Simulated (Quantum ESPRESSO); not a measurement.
## Monolayer MgWBr4O: surface electronic structure

How far below the vacuum do the levels of monolayer MgWBr4O lie, and where along the normal do they sit?

Main program and level: Quantum ESPRESSO 7.5; DFT, PBE, plane waves, ultrasoft GBRV pseudopotentials, scalar-relativistic.

**1. Starting point**

The structure is monoclinic, space group Cm (No. 8). Conventional cell: a = 13.962 Å, b = 3.974 Å, c = 10.127 Å, α = 90.00°, β = 133.57°, γ = 90.00°. Nearest to W lie 2 O at 2.03 Å and 4 Br at 2.48 to 2.80 Å. Br has 1 Mg at 2.59 Å and 1 W at 2.62 Å nearest. Nearest to Br lie 2 Mg at 2.70 Å and 1 W at 2.73 Å. Nearest to Br lie 1 W at 2.48 Å. Nearest to Br lie 2 Mg at 2.72 Å and 1 W at 2.80 Å. Nearest to Mg lie 1 O at 2.09 Å and 5 Br at 2.59 to 2.72 Å. Farther neighbours and most contacts between anions are not listed.

**2. The crystal that the slab is cut from**

The crystal itself, as given and without relaxation, is the reference for what the surface changes.

scf.in reads:

```
&control
  calculation = 'scf'
  prefix = 'pes'
  outdir = './tmp'
  pseudo_dir = './pp'
  tprnfor = .true.
  tstress = .true.
/
&system
  ibrav = 0
  nat = 7
  ntyp = 4
  ecutwfc = 40.0
  ecutrho = 200.0
  occupations = 'smearing'
  nbnd = 33
  smearing = 'fd'
  degauss = 0.00147
/
&electrons
  conv_thr = 4.2e-08
  mixing_beta = 0.5
  electron_maxstep = 120
/
ATOMIC_SPECIES
W 183.8400 w_pbe_v1.2.uspp.F.UPF
Br 79.9040 br_pbe_v1.4.uspp.F.UPF
Mg 24.3050 mg_pbe_v1.4.uspp.F.UPF
O 15.9990 o_pbe_v1.2.uspp.F.UPF
CELL_PARAMETERS angstrom
 6.980922512 -1.986992167 0.000000000
 6.980922512 1.986992167 0.000000000
 -6.979189155 0.000000000 7.337695350
ATOMIC_POSITIONS crystal
W 0.964943500 0.964943500 0.987831000
Br 0.916785500 0.916785500 0.196547000
Br 0.060049000 0.060049000 0.825697000
Br 0.731714000 0.731714000 0.692182000
Br 0.235367000 0.235367000 0.301782000
Mg 0.681658000 0.681658000 0.075406000
O 0.504268500 0.504268500 0.013149000
K_POINTS automatic
6 6 4 0 0 0
```

Command:

```bash
> OMP_NUM_THREADS=1 mpirun -n 4 pw.x -nk 4 -in scf.in > scf.out
```

Output:

```text
Program PWSCF v.7.5 starts

     This program is part of the open-source Quantum ESPRESSO suite
     for quantum simulation of materials; please cite
         "P. Giannozzi et al., J. Phys.:Condens. Matter 21 395502 (2009);
         "P. Giannozzi et al., J. Phys.:Condens. Matter 29 465901 (2017);
         "P. Giannozzi et al., J. Chem. Phys. 152 154105 (2020);
          URL
     in publications or presentations arising from this work. More details at

     Parallel version (MPI & OpenMP), running on       4 processor cores
     Number of MPI processes:                 4
     Threads/MPI process:                     1

     MPI processes distributed on     1 nodes
     17739 MiB available memory on the printing compute node when the environment starts

     Current dimensions of program PWSCF are:
     Max number of different atomic species (ntypx) = 10
     Max number of k-points (npk) =  40000
     Max angular momentum in pseudopotentials (lmaxx) =  4
     Message from routine setup:
     using ibrav=0 with symmetry is DISCOURAGED, use correct ibrav instead

     K-points division:     npool     =       4
     Subspace diagonalization in iterative solution of the eigenvalue problem:
     a serial algorithm will be used

     G-vector sticks info
     --------------------
     sticks:   dense  smooth     PW     G-vecs:    dense   smooth      PW
     Sum        1567    1263    397                65573    46893    8215

     Using Slab Decomposition

     bravais-lattice index     =            0
     lattice parameter (alat)  =      13.7160  a.u.
     unit-cell volume          =    1373.7106 (a.u.)^3
     number of atoms/cell      =            7
     number of atomic types    =            4
     number of electrons       =        58.00
     number of Kohn-Sham states=           33
     kinetic-energy cutoff     =      40.0000  Ry
     charge density cutoff     =     200.0000  Ry
     scf convergence threshold =      4.2E-08
     mixing beta               =       0.5000
     number of iterations used =            8  plain     mixing
     Exchange-correlation= SLA  PW   PBE  PBE
                           (   1   4   3   4   0   0   0)

     celldm(1)=  13.716004  celldm(2)=   0.000000  celldm(3)=   0.000000
     celldm(4)=   0.000000  celldm(5)=   0.000000  celldm(6)=   0.000000

     crystal axes: (cart. coord. in units of alat)
               a(1) = (   0.961798  -0.273758   0.000000 )
               a(2) = (   0.961798   0.273758   0.000000 )
               a(3) = (  -0.961560   0.000000   1.010953 )

     reciprocal axes: (cart. coord. in units 2 pi/alat)
               b(1) = (  0.519859 -1.826428  0.494460 )
               b(2) = (  0.519859  1.826428  0.494460 )
               b(3) = ( -0.000000  0.000000  0.989166 )

     PseudoPot. # 1 for W  read from file:
     ./pp/w_pbe_v1.2.uspp.F.UPF
     Pseudo is Ultrasoft + core correction, Zval = 14.0
     Generated by new atomic code, or converted to UPF format
     Using radial grid of  923 points,  8 beta functions with:
                l(1) =   0
                l(2) =   0
                l(3) =   0
                l(4) =   1
                l(5) =   1
                l(6) =   2
                l(7) =   2
                l(8) =   3
     Q(r) pseudized with  6 coefficients,  rinner =    1.350   1.350   1.350
                                                       1.350   1.350   1.350
                                                       1.350

     PseudoPot. # 2 for Br read from file:
     ./pp/br_pbe_v1.4.uspp.F.UPF
     Pseudo is Ultrasoft + core correction, Zval =  7.0
     Generated by new atomic code, or converted to UPF format
     Using radial grid of  879 points,  6 beta functions with:
                l(1) =   0
                l(2) =   0
                l(3) =   1
                l(4) =   1
                l(5) =   2
                l(6) =   2
     Q(r) pseudized with  8 coefficients,  rinner =    1.100   1.100   1.100
                                                       1.100   1.100

     PseudoPot. # 3 for Mg read from file:
     ./pp/mg_pbe_v1.4.uspp.F.UPF
     Pseudo is Ultrasoft, Zval = 10.0
     Generated by new atomic code, or converted to UPF format
     Using radial grid of  821 points,  7 beta functions with:
                l(1) =   0
                l(2) =   0
                l(3) =   0
                l(4) =   1
                l(5) =   1
                l(6) =   2
                l(7) =   2
     Q(r) pseudized with  8 coefficients,  rinner =    1.200   1.200   1.200
                                                       1.200   1.200

     PseudoPot. # 4 for O  read from file:
     ./pp/o_pbe_v1.2.uspp.F.UPF
     Pseudo is Ultrasoft + core correction, Zval =  6.0
     Generated by new atomic code, or converted to UPF format
     Using radial grid of  737 points,  5 beta functions with:
                l(1) =   0
                l(2) =   0
                l(3) =   1
                l(4) =   1
                l(5) =   2
     Q(r) pseudized with  8 coefficients,  rinner =    0.900   0.900   0.900
                                                       0.900   0.900

     atomic species   valence    mass     pseudopotential
     W                14.00   183.84000     W ( 1.00)
     Br                7.00    79.90400     Br( 1.00)
     Mg               10.00    24.30500     Mg( 1.00)
     O                 6.00    15.99900     O ( 1.00)

      2 Sym. Ops. (no inversion) found

   Cartesian axes

     site n.     atom                  positions (alat units)
         1        W      tau(   1) = (   0.9063040  -0.0000000   0.9986507  )
         2        Br     tau(   2) = (   1.5745342   0.0000000   0.1986998  )
         3        Br     tau(   3) = (  -0.6784469   0.0000000   0.8347408  )
         4        Br     tau(   4) = (   0.7419485   0.0000000   0.6997634  )
         5        Br     tau(   5) = (   0.1625698   0.0000000   0.3050874  )
         6        Mg     tau(   6) = (   1.2387279  -0.0000000   0.0762319  )
         7        O      tau(   7) = (   0.9573658  -0.0000000   0.0132930  )

     number of k points=    47  Fermi-Dirac smearing, width (Ry)=  0.0015
                       cart. coord. in units 2pi/alat
        k(    1) = (   0.0000000   0.0000000   0.0000000), wk =   0.0138889
        k(    2) = (   0.0000000   0.0000000   0.2472914), wk =   0.0277778
        k(    3) = (   0.0000000   0.0000000  -0.4945828), wk =   0.0138889
        k(    4) = (   0.0866432   0.3044047   0.0824100), wk =   0.0555556
        k(    5) = (   0.0866432   0.3044047   0.3297014), wk =   0.0555556
[...]
6.6018

          k = 0.0000 0.0000 0.2473 (  5896 PWs)   bands (ev):

   -72.2878 -71.3413 -39.0670 -39.0637 -39.0339 -35.8147 -35.4030 -35.2230
   -15.7135 -11.5950 -11.2543 -11.0741 -10.8592  -2.0404  -1.7918  -1.3591
    -0.8643  -0.5677  -0.1151   0.4419   0.9206   0.9742   1.2931   1.2980
     1.4808   1.7328   1.7460   1.8031   4.0351   4.1361   4.9745   6.2158
     6.7584

          k = 0.0000 0.0000-0.4946 (  5884 PWs)   bands (ev):

   -72.2878 -71.3413 -39.0670 -39.0637 -39.0339 -35.8146 -35.4029 -35.2229
   -15.7134 -11.5786 -11.2694 -11.0720 -10.8663  -2.0041  -1.7923  -1.3582
    -0.8686  -0.4202  -0.1788   0.4115   0.9740   0.9980   1.0468   1.3035
     1.5176   1.6905   1.7119   1.8126   4.0489   4.1468   4.9654   6.1849
     6.7898

          k = 0.0866 0.3044 0.0824 (  5882 PWs)   bands (ev):

   -72.2878 -71.3413 -39.0669 -39.0640 -39.0339 -35.8259 -35.4023 -35.2224
   -15.5419 -11.5627 -11.2087 -11.0614 -10.8274  -2.6685  -1.8136  -1.2448
    -0.9878  -0.4855  -0.1071   0.2016   0.5492   0.7778   1.1570   1.3673
     1.4073   1.5501   1.7324   1.7733   4.1428   4.3497   4.5370   6.2883
     6.8358

          k = 0.0866 0.3044 0.3297 (  5867 PWs)   bands (ev):

[...]
7.0721

          k = 0.0866 0.3044-0.4122 (  5870 PWs)   bands (ev):

[...]
7.1002

          k = 0.0866 0.3044-0.1649 (  5884 PWs)   bands (ev):

[...]
6.8768

          k = 0.1733 0.6088 0.1648 (  5869 PWs)   bands (ev):

[...]
7.0395

          k = 0.1733 0.6088 0.4121 (  5852 PWs)   bands (ev):

[...]
7.1984

          k = 0.1733 0.6088-0.3298 (  5861 PWs)   bands (ev):

[...]
7.1128

          k = 0.1733 0.6088-0.0825 (  5866 PWs)   bands (ev):

[...]
6.9661

          k =-0.2599-0.9132-0.2472 (  5842 PWs)   bands (ev):

[...]
7.1009

          k =-0.2599-0.9132 0.0001 (  5853 PWs)   bands (ev):

[...]
7.0600

          k =-0.2599-0.9132-0.7418 (  5842 PWs)   bands (ev):

[...]
7.0468

          k = 0.1733-0.0000 0.1648 (  5889 PWs)   bands (ev):

[...]
6.7432

          k = 0.1733-0.0000 0.4121 (  5868 PWs)   bands (ev):

[...]
k = 0.1733-0.0000-0.3298 (  5875 PWs)   bands (ev):

[...]
k = 0.1733-0.0000-0.0825 (  5894 PWs)   bands (ev):

[...]
k = 0.2599 0.3044 0.2472 (  5875 PWs)   bands (ev):

[...]
k = 0.2599 0.3044 0.4945 (  5871 PWs)   bands (ev):

[...]
k = 0.2599 0.3044-0.2474 (  5875 PWs)   bands (ev):

[...]
k = 0.2599 0.3044-0.0001 (  5864 PWs)   bands (ev):

[...]
k =-0.1733-1.2176-0.1648 (  5866 PWs)   bands (ev):

[...]
k =-0.1733-1.2176 0.0825 (  5856 PWs)   bands (ev):

[...]
k =-0.1733-1.2176-0.6594 (  5873 PWs)   bands (ev):

[...]
k =-0.1733-1.2176-0.4121 (  5872 PWs)   bands (ev):

[...]
k =-0.0866-0.9132-0.0824 (  5860 PWs)   bands (ev):

[...]
k =-0.0866-0.9132 0.1649 (  5848 PWs)   bands (ev):

[...]
k =-0.0866-0.9132-0.5770 (  5858 PWs)   bands (ev):

[...]
k =-0.0866-0.9132-0.3297 (  5852 PWs)   bands (ev):

[...]
k = 0.0000-0.6088 0.0000 (  5855 PWs)   bands (ev):

[...]
k = 0.0000-0.6088 0.2473 (  5842 PWs)   bands (ev):

[...]
k = 0.0000-0.6088-0.4946 (  5850 PWs)   bands (ev):

[...]
k = 0.3466-0.0000 0.3296 (  5877 PWs)   bands (ev):

[...]
k = 0.3466-0.0000 0.5769 (  5877 PWs)   bands (ev):

[...]
k = 0.3466-0.0000-0.1649 (  5872 PWs)   bands (ev):

[...]
k = 0.3466-0.0000 0.0823 (  5873 PWs)   bands (ev):

[...]
k =-0.0866-1.5220-0.0824 (  5883 PWs)   bands (ev):

[...]
k =-0.0866-1.5220 0.1649 (  5878 PWs)   bands (ev):

[...]
k =-0.0866-1.5220-0.5770 (  5883 PWs)   bands (ev):

[...]
7.0534

          k =-0.0866-1.5220-0.3297 (  5880 PWs)   bands (ev):

[...]
7.0748

          k =-0.0000-1.2176-0.0000 (  5854 PWs)   bands (ev):

[...]
7.1583

          k =-0.0000-1.2176 0.2473 (  5877 PWs)   bands (ev):

[...]
7.1543

          k =-0.0000-1.2176-0.4946 (  5880 PWs)   bands (ev):

[...]
7.1310

          k =-0.5199 0.0000-0.4945 (  5888 PWs)   bands (ev):

[...]
6.6611

          k =-0.5199 0.0000-0.2472 (  5869 PWs)   bands (ev):

   -72.2878 -71.3413 -39.0670 -39.0637 -39.0339 -35.8145 -35.4028 -35.2228
   -15.7127 -11.5300 -11.2317 -11.1764 -10.8614  -2.0363  -1.7902  -0.9861
    -0.8639  -0.5221  -0.0175   0.2384   0.6316   0.9899   1.1122   1.2214
     1.4112   1.6986   1.7272   1.8792   4.0022   4.3104   5.0058   6.0144
     6.6928

          k =-0.5199 0.0000-0.9890 (  5862 PWs)   bands (ev):

   -72.2878 -71.3413 -39.0670 -39.0637 -39.0339 -35.8144 -35.4028 -35.2228
   -15.7127 -11.5413 -11.2199 -11.1873 -10.8471  -2.0721  -1.7897  -0.9908
    -0.8414  -0.5389  -0.0913   0.2758   0.4934   0.9816   1.2245   1.2834
     1.5216   1.7205   1.7521   1.8611   3.9880   4.2438   5.0141   6.0913
     6.7646

     the Fermi energy is     4.2722 ev

!    total energy              =    -504.53009478 Ry
     estimated scf accuracy    <          5.1E-09 Ry
     smearing contrib. (-TS)   =      -0.00087756 Ry
     internal energy E=F+TS    =    -504.52921722 Ry

     The total energy is F=E-TS. E is the sum of the following terms:
     one-electron contribution =    -349.24714093 Ry
     hartree contribution      =     186.07030059 Ry
     xc contribution           =    -169.73773243 Ry
     ewald contribution        =    -171.61464444 Ry

     convergence has been achieved in  11 iterations

     negative rho (up, down):  6.654E-02 0.000E+00

     Forces acting on atoms (cartesian axes, Ry/au):

     atom    1 type  1   force =     0.02571382   -0.00000000    0.00298260
     atom    2 type  2   force =     0.02189047    0.00000000   -0.01460865
     atom    3 type  2   force =    -0.00933518    0.00000000   -0.00227120
     atom    4 type  2   force =     0.00946918   -0.00000000    0.02473368
     atom    5 type  2   force =    -0.00534563   -0.00000000   -0.00641741
     atom    6 type  3   force =     0.00472147   -0.00000000    0.00202545
     atom    7 type  4   force =    -0.04711413    0.00000000   -0.00644447

     Total force =     0.067185     Total SCF correction =     0.000176

     Computing stress (Cartesian axis) and pressure

     negative rho (up, down):  6.654E-02 0.000E+00
          total   stress  (Ry/bohr**3)                   (kbar)     P=      -31.99
  -0.00013029   0.00000000   0.00000838          -19.17        0.00        1.23
  -0.00000000  -0.00038930   0.00000000           -0.00      -57.27        0.00
   0.00000838   0.00000000  -0.00013276            1.23        0.00      -19.53

     XML data file, charge density, pseudopotentials, collected wavefunctions

     Called by init_run:

     Called by electrons:

     Called by c_bands:

     Called by *egterg:

     Called by h_psi:
                                        0.00s GPU  (     494 calls)

     General routines

     Parallel routines

=------------------------------------------------------------------------------=
   JOB DONE.
=------------------------------------------------------------------------------=
```

Run time: 1.7 min. Hardware: 4 MPI ranks of Intel Xeon Platinum 8375C at 2.90GHz (Ice Lake), shared host.

This step gave:

| Quantity | Value |
| --- | --- |
| free energy | -6864.4816 eV |
| Fermi energy | 4.272 eV |
| pressure | -3.199 GPa |

The run ends at a pressure of -3.20 GPa, with forces up to 1.2 eV/Å.

(Continued in part 2 of 7.)

[Logs are printed without paths, hosts, clocks, repeated set-up lines and the standing remarks that a program may print on its own settings, such as how far it seeks lower states.]

[Hosts, paths, dates, database ids (printed as entryN), source tags and the programs' standing remarks are cut or masked in the printed files.]

[Maps of the electrostatic potential energy from the unnamed code leave out the sawtooth potential of an applied field or a dipole correction, so their vacuum need not be flat; work functions include it.]
